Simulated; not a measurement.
## MoS2: converging an optical spectrum

Numerical settings are varied one series at a time, to find where the response of MoS2 stops changing and what that costs.

Method: DFT, PBE, plane-wave PAW, default files, scalar-relativistic, independent-particle optical response without local fields.

## (1) The structure

The cell holds 3 atoms: 1 Mo and 2 S. Cell: a = 3.160 Å, b = 3.160 Å, c = 29.962 Å, α = 90.0°, β = 90.0°, γ = 60.0°. It derives from MoS2. One layer cut from layered MoS2. Vacuum lies along c. The height across the vacuum is the one that the program set for its solve, not the one typed.

## (2) Relaxation

The structure was built or cut out here, so it is relaxed before any spectrum is computed.

Contents of input.yaml:

```yaml
crystal:
  lattice:
    - [3.16, 0.0, 0.0]
    - [1.58, 2.73664028, 0.0]
    - [0.0, 0.0, 19.08115]
  atoms:
    - { symbol: Mo, position: [0.66666667, 0.66666667, 0.50016115] }
    - { symbol: S, position: [0.0, 0.0, 0.41926194] }
    - { symbol: S, position: [0.0, 0.0, 0.58073806] }
  periodic: [true, true, false]
kpoints:
  mp_grid: { grid: [8, 8, 1] }
scf:
  occupations: { method: fermi_dirac, width: 0.05 }
hamiltonian:
  xc: pbe
  pseudopotentials: { kind: paw }
output:
  forces: true
  stress: true
relax:
  f_tol: 0.02
  max_steps: 50
  cell: {}
```

The run is started by

```sh
$ dft run input.yaml --threads 4 --pin off --max-ram 8192MiB --backend cpu --events-out ev --progress --plain --runs-dir out
```

Numbers of over 12 decimals in the logs are rounded to 6 here.

The program printed:

```text
[...]
cell:  # Å, volume = 263.1806 Å³
    - [3.184741, 1.8311647641525115e-18, 0]
    - [1.592370, 2.758066, 0]
    - [0, 0, 29.962300134276]
  atoms:
    - { symbol: Mo, position: [0.666667, 0.666667, 0.318453] }
    - { symbol: S, position: [-4.934324549294138e-17, -4.9343245492941374e-17, 0.266297] }
    - { symbol: S, position: [-4.934324549294138e-17, -4.9343245492941374e-17, 0.370610] }
[key lines of the parts left out:]
SCF converged after 8 iterations
Free energy (F): -6762.815806 eV
Fermi energy:    -5.056778 eV
P = ½ c Tr σ = -0.0055 N/m
```

Elapsed: 4.9 s, on 4 threads of Arm Neoverse V2, shared host; peak memory 0.51 GiB; 18 s of CPU time.

The relaxation ends with a largest force component of 0.0011 eV/Å.

## (3) Ground state and bands

The self-consistent density comes first; it also tells whether there is a gap, which decides the occupations and the need for a Drude term.

Contents of input.yaml:

```yaml
crystal:
  lattice:
    - [3.1847405012, 0.0, 0.0]
    - [1.5923702506, 2.7580661785, 0.0]
    - [0.0, 0.0, 18.13]
  atoms:
    - { symbol: Mo, position: [0.6666666667, 0.6666666667, 0.4999990807] }
    - { symbol: S, position: [0.0, 0.0, 0.4138043964] }
    - { symbol: S, position: [0.0, 0.0, 0.5861956036] }
kpoints:
  mp_grid: { grid: [8, 8, 1] }
  band_path:
    path:
      - [0.0, 0.0, 0.0]
      - [0.0, -0.5, 0.0]
      - [0.33333333, -0.33333333, 0.0]
      - [0.0, 0.0, 0.0]
    npoints: 16
scf:
  occupations: { method: fermi_dirac, width: 0.05 }
  n_extra_bands: 7
hamiltonian:
  xc: pbe
  pseudopotentials: { kind: paw }
output:
  forces: true
  stress: true
  populations: true
  write_bands: true
```

The program printed:

```text
[...]
Crystal: 3 atoms, lattice volume = 159.249 Å³
Basis set: ecut = 420 eV, 3121 PW (Γ), exchange–correlation on 48×48×250 points (8 copies of the dense FFT grid, shifted against one another)
Bands: 20, of which v1, the nominal top of the filled ones, is band 13 counted from 1 (12 counted from 0)
[...]
k-points: 10 of 64 (time reversal used)
[...]
SCF 1 converged in 9 iterations: F = -6762.815803 eV  dr2 = 1.02e-11
[...]
SCF converged after 9 iterations
[...]
Free energy (F): -6762.815803 eV
[...]
Fermi energy:    0.386686 eV
[...]
```

The job ended after 2.1 s (4 threads; peak memory 0.44 GiB).

There is a gap, 1.66 eV on the path, so no carriers' term is needed.

## (4) Spectrum

The spectrum is a sum over vertical transitions between filled and empty bands at the fixed density, so many empty bands are needed.

input.yaml, the sections that differ from step 3:

```yaml
kpoints:
  mp_grid: { grid: [8, 8, 1] }
scf:
  occupations: { method: fixed }
output:
  optics:
    e_range: [0, 15]
    de: 0.05
    sigma: 0.15
    nscf_kmesh: { grid: [21, 21, 1] }
    bands: { spectra_wanted_up_to: 15 }
# crystal, hamiltonian: as in step 3
```

The program printed:

```text
[...]
Crystal: 3 atoms, lattice volume = 159.249 Å³
Basis set: ecut = 420 eV, 3121 PW (Γ)
Bands: 17, of which v1, the nominal top of the filled ones, is band 13 counted from 1 (12 counted from 0)
[...]
k-points: 10 of 64 (time reversal used)
[...]
SCF 1 converged in 9 iterations: F = -6762.815967 eV  dr2 = 5.28e-12
[...]
SCF converged after 9 iterations
Free energy (F): -6762.815967 eV
[...]
Fermi energy:    -0.497373 eV
[...]
(head of the table of spectra)
# eps_inf(xx yy zz) = 6.087646 6.087646 3.510850
# eps_inf_bands = all
# eps_inf_summed_bands(xx yy zz) = 6.067377 6.067377 3.492053
# eps_inf_completed(xx yy zz) = 6.087646 6.087646 3.510850
# k_sum = mesh_cells
# eps2_relative_error = 0.0078
# eps_inf_relative_error = 0.0037
# f_sum_n_eff(xx yy zz) = 19.732930 19.732930 19.913520 of n_electrons = 26.000000
# f_sum_n_eff_momentum_only(xx yy zz) = 21.348603 21.348603 21.474202
# n_bands = 48
# n_bands_set_by = photon_energy
# valid_up_to_ev = 19.260979
# evaluated_top_ev = 86.500000
# all_electron_strengths = true
# band_completion = completed
# lanczos_steps = 9
# wanted_up_to_ev = 15.000000
# change_inside_cells = 0.0003 (estimated)
```

Elapsed: 20 s, on 4 threads; peak memory 0.94 GiB; 76 s of CPU time.

The absorbance of the free sheet, E ∥ x or y has structure finer than the step of the table below, so its rows give means over 0.5 eV, whole bins alone (the curve runs from 0 to 15 eV). Peaks (eV: height): 2.85: 27.3, 4.35: 18.2, 6.25: 15.4, 10.75: 18.0.

The absorbance of the free sheet, E ∥ x or y by photon energy; means over each step:

```csv
photon energy (eV),"absorbance of the free sheet, E ∥ x or y (%)"
1.0,0
1.5,0.844
2.0,4.48
2.5,13.4
3.0,20.0
3.5,14.8
4.0,15.2
4.5,16.6
5.0,15.3
5.5,12.8
6.0,14.8
6.5,11.3
7.0,8.89
7.5,8.77
8.0,4.89
8.5,4.51
9.0,8.09
9.5,9.25
10.0,11.7
10.5,17.0
11.0,16.1
11.5,12.4
12.0,12.8
12.5,11.0
13.0,10.2
13.5,9.78
14.0,8.95
14.5,7.75
```

## (5) K-mesh of the sum at mesh points

A plain sum over mesh points converges slowly, because sharp features of the joint density of states are sampled at few places.

Changes to input.yaml since step 4:

```diff
@@ -21,3 +21,4 @@
     sigma: 0.15
-    nscf_kmesh: { grid: [21, 21, 1] }
+    nscf_kmesh: { grid: [8, 8, 1] }
+    kdotp_interpolation: "off"
     bands: { spectra_wanted_up_to: 15 }
```

The other runs of the series differ from it in this setting alone.

```csv
k-mesh of the sum at mesh points,static polarisability along x (Å),against the last (%),curve against the last (%),time,memory (GiB)
8×8×1,7.365,+0.33,27.1,3.9 s,0.46
10×10×1,7.314,-0.36,21.3,4.8 s,0.48
14×14×1,7.341,+0.01,9.6,7.1 s,0.5
19×19×1,7.34,-0.00,6.7,11 s,0.6
26×26×1,7.34,+0.00,2.3,18 s,0.79
35×35×1,7.34,+0.00,0.0,30 s,1.1
```

The curve's departure is the area between Im ε of a run and of the last, over the area under the last, as far as both reach. Times are for 4 threads of Arm Neoverse V2, shared host.

The absorbance of the free sheet has structure finer than the step of the table below, so its rows give means over 0.5 eV, whole bins alone (the curve runs from 0 to 15 eV). Peaks (eV: height): 8×8×1 2.75: 28.0, 3.40: 18.8, 4.25: 26.2, 5.30: 17.2, 6.15: 17.0, 10.35: 23.6, 11.80: 16.3; 19×19×1 2.85: 27.3, 3.55: 17.4, 3.95: 17.7, 4.40: 20.7, 4.90: 17.0, 5.75: 15.3, 10.70: 18.8; 35×35×1 2.85: 27.3, 4.35: 18.3, 6.25: 15.5, 10.75: 18.0.

The runs together. The absorbance of the free sheet by photon energy; means over each step:

```csv
photon energy (eV),8×8×1 (%),19×19×1 (%),35×35×1 (%)
1.0,0,0,0
1.5,0.0964,0.842,0.813
2.0,6.41,4.61,4.52
2.5,11.4,13.3,13.4
3.0,20.9,20.0,20.0
3.5,14.1,14.5,14.7
4.0,13.2,14.8,15.2
4.5,18.8,16.7,16.6
5.0,12.7,15.5,15.3
5.5,14.3,12.7,12.8
6.0,13.9,15.0,14.8
6.5,11.8,11.3,11.3
7.0,9.22,8.83,8.87
7.5,7.38,8.95,8.78
8.0,4.90,4.71,4.90
8.5,5.95,4.48,4.50
9.0,8.73,7.91,8.06
9.5,7.16,9.28,9.27
10.0,9.53,11.9,11.8
10.5,21.4,17.2,17.0
11.0,13.3,16.1,16.1
11.5,10.7,12.4,12.4
12.0,15.2,12.7,12.8
12.5,9.84,11.0,11.0
13.0,11.4,10.4,10.2
13.5,7.98,9.42,9.78
14.0,9.82,9.07,8.94
14.5,7.48,7.69,7.76
```

Even the cheapest run, 8×8×1, lies within 1 % of the last. The whole curve is within 5 % from 26×26×1 on.

## (6) K-mesh with k·p interpolation

Interpolation inside the mesh's cells should converge on much coarser meshes.

Changes to input.yaml since step 5:

```diff
@@ -21,4 +21,3 @@
     sigma: 0.15
-    nscf_kmesh: { grid: [8, 8, 1] }
-    kdotp_interpolation: "off"
+    nscf_kmesh: { grid: [9, 9, 1] }
     bands: { spectra_wanted_up_to: 15 }
```

The other runs of the series differ from it in this setting alone.

```csv
k-mesh with k·p interpolation,static polarisability along x (Å),against the last (%),main peak (eV),curve against the last (%),time,memory (GiB)
9×9×1,7.34,+0.00,2.84,0.1,8.6 s,0.74
12×12×1,7.34,+0.00,2.84,0.1,10 s,0.81
15×15×1,7.34,-0.00,2.84,0.0,14 s,0.9
21×21×1,7.34,+0.01,2.84,0.3,20 s,0.94
30×30×1,7.34,+0.00,2.84,0.0,32 s,1.2
```

Times are for 4 threads of Arm Neoverse V2, shared host.

The absorbance of the free sheet has structure finer than the step of the table below, so its rows give means over 0.5 eV, whole bins alone (the curve runs from 0 to 15 eV). Peaks (eV: height): 9×9×1 = 15×15×1 2.85: 27.3, 4.35: 18.2, 6.25: 15.4, 10.75: 18.0; 30×30×1 2.85: 27.3, 4.35: 18.2, 6.25: 15.3, 10.75: 18.0.

The runs together. Absorbance of the free sheet against photon energy; means over each step:

```csv
photon energy (eV),9×9×1 = 15×15×1 (%),30×30×1 (%)
1.0,0,0
1.5,0.810,0.811
2.0,4.52,4.52
2.5,13.4,13.4
3.0,20.0,20.0
3.5,14.8,14.8
4.0,15.2,15.2
4.5,16.6,16.6
5.0,15.3,15.4
5.5,12.8,12.8
6.0,14.8,14.8
6.5,11.3,11.3
7.0,8.87,8.87
7.5,8.79,8.79
8.0,4.90,4.90
8.5,4.48,4.48
9.0,8.09,8.09
9.5,9.25,9.25
10.0,11.8,11.8
10.5,17.0,17.0
11.0,16.1,16.1
11.5,12.4,12.4
12.0,12.8,12.8
12.5,11.0,11.0
13.0,10.2,10.2
13.5,9.79,9.79
14.0,8.96,8.96
14.5,7.75,7.75
```

Even the cheapest run, 9×9×1, lies within 1 % of the last. The whole curve is within 5 % from 9×9×1 on.

## (7) Number of bands

Each empty band adds transitions at higher energy and a little to the static response.

Changes to input.yaml since step 6:

```diff
@@ -21,3 +21,3 @@
     sigma: 0.15
-    nscf_kmesh: { grid: [9, 9, 1] }
-    bands: { spectra_wanted_up_to: 15 }
+    nscf_kmesh: { grid: [21, 21, 1] }
+    bands: { spectra_wanted_up_to: 6 }
```

The other runs of the series differ from it in this setting alone.

```csv
number of bands,polarisability from the summed bands alone (angstrom),against the last (%),main peak (eV),time,memory (GiB)
23 bands,7.068,-3.67,2.84,13 s,0.73
33 bands,7.282,-0.75,2.84,16 s,0.85
48 bands,7.311,-0.36,2.84,20 s,0.94
88 bands,7.33,-0.09,2.84,31 s,1.2
157 bands,7.337,+0.00,2.84,66 s,1.6
```

Times are for 4 threads of Arm Neoverse V2, shared host.

The runs together. Table of absorbance of the free sheet, 23 bands = 48 bands = 157 bands by photon energy; read off at these points:

```csv
photon energy (eV),"absorbance of the free sheet, 23 bands = 48 bands = 157 bands (%)"
1.250,1.4e-4
1.500,0.234
1.750,3.48
2.000,4.53
2.250,5.04
2.500,12.0
2.750,25.6
2.850,27.3
3.000,20.8
3.250,11.7
3.500,15.7
3.750,15.4
4.000,14.3
4.250,17.4
4.350,18.2
4.500,16.8
4.750,14.7
5.000,15.4
5.250,14.7
5.500,11.7
5.750,14.4
6.000,14.7
```

From 33 bands on, the result stays within 1 % of the last run, at 24 % of its time. With the program's estimate for the higher bands added, the runs give 7.340 to 7.341, so the estimate removes most of this error.

## (8) Basis size

The basis has to describe filled and empty states alike.

Changes to input.yaml since step 7:

```diff
@@ -16,2 +16,4 @@
   pseudopotentials: { kind: paw }
+basis:
+  ecutwfc: 230.0
 output:
@@ -22,2 +24,2 @@
     nscf_kmesh: { grid: [21, 21, 1] }
-    bands: { spectra_wanted_up_to: 6 }
+    bands: { spectra_wanted_up_to: 15 }
```

The other runs of the series differ from it in this setting alone.

```csv
basis size,static polarisability along x (Å),against the last (%),main peak (eV),curve against the last (%),time,memory (GiB)
230 eV,7.365,+0.34,2.82,3.2,9.7 s,0.72
290 eV,7.316,-0.33,2.84,0.6,13 s,0.77
360 eV,7.34,+0.00,2.84,0.1,16 s,0.85
420 eV,7.34,+0.00,2.84,0.1,20 s,0.94
520 eV,7.34,-0.00,2.84,0.1,26 s,1.1
670 eV,7.34,+0.00,2.84,0.0,37 s,1.3
```

Times are for 4 threads of Arm Neoverse V2, shared host.

Even the cheapest run, 230 eV, lies within 1 % of the last. The whole curve is within 5 % from 230 eV on.

## (9) K-mesh of the static perturbation run

This series holds local fields and the functional's kernel, unlike the sums above. Perturbation theory needs no empty bands, but the field response converges with the mesh more slowly than the energy.

Contents of input.yaml:

```yaml
crystal:
  lattice:
    - [3.1847405012, 0.0, 0.0]
    - [1.5923702506, 2.7580661785, 0.0]
    - [0.0, 0.0, 18.13]
  atoms:
    - { symbol: Mo, position: [0.6666666667, 0.6666666667, 0.4999990807] }
    - { symbol: S, position: [0.0, 0.0, 0.4138043964] }
    - { symbol: S, position: [0.0, 0.0, 0.5861956036] }
  periodic: [true, true, false]
kpoints:
  mp_grid: { grid: [6, 6, 1] }
scf:
  occupations: { method: fixed }
hamiltonian:
  xc: pbe
  pseudopotentials: { kind: paw }
dielectric:
  field_mesh: kpoints
```

The other runs of the series differ from it in this setting alone.

```csv
k-mesh of the static perturbation run,static polarisability along x (Å),against the last (%),time,memory (GiB)
6×6×1,6.736,-2.79,7.8 s,0.7
7×7×1,6.818,-1.60,9.2 s,0.74
10×10×1,6.913,-0.24,17 s,0.95
13×13×1,6.929,+0.00,27 s,1.2
```

Times are for 4 threads of Arm Neoverse V2, shared host.

From 10×10×1 on, the result stays within 1 % of the last run, at 63 % of its time.

## (10) Summary of results

| Property | Result |
| --- | --- |
| k-mesh of the sum at mesh points | 8×8×1 (7.365 Å, 3.9 s) |
| k-mesh with k·p interpolation | 9×9×1 (7.340 Å, 8.6 s) |
| number of bands | 33 bands (7.282 angstrom, 16 s) |
| basis size | 230 eV (7.365 Å, 9.7 s) |
| k-mesh of the static perturbation run | 10×10×1 (6.913 Å, 17 s) |

**Reading.** Settings that hold the static response within 1 %: number of bands (summed bands alone): 33 bands; k-mesh of the static perturbation run: 10×10×1; basis size: 230 eV; k-mesh of the sum at mesh points: 8×8×1; k-mesh with k·p interpolation: 9×9×1. The static response is most sensitive to the number of bands (summed bands alone), where the cheapest run is off by 3.7 %. For the whole curve within 5 %: k-mesh of the sum at mesh points: 26×26×1; k-mesh with k·p interpolation: 9×9×1; basis size: 230 eV. Converging each setting alone doesn't prove that they hold together. Convergence concerns the numerics only. In the base spectrum excitons and phonon-assisted transitions are missing, and so are local fields; PBE gaps are as a rule too small, which pulls the onset down and the polarisability up. In the base run ε includes the program's bounded estimate of what the bands above those summed add. In the base run the cell is 18.1 Å high, and the in-plane polarisability is (ε − 1) times that height over 4π; a run in another cell uses its own height.

[Logs are printed without paths, hosts, clocks, repeated set-up lines and the standing remarks that a program may print on its own settings, such as how far it seeks lower states.]

[Hosts, paths, dates, database ids (printed as entryN), source tags and the programs' standing remarks are cut or masked in the printed files.]
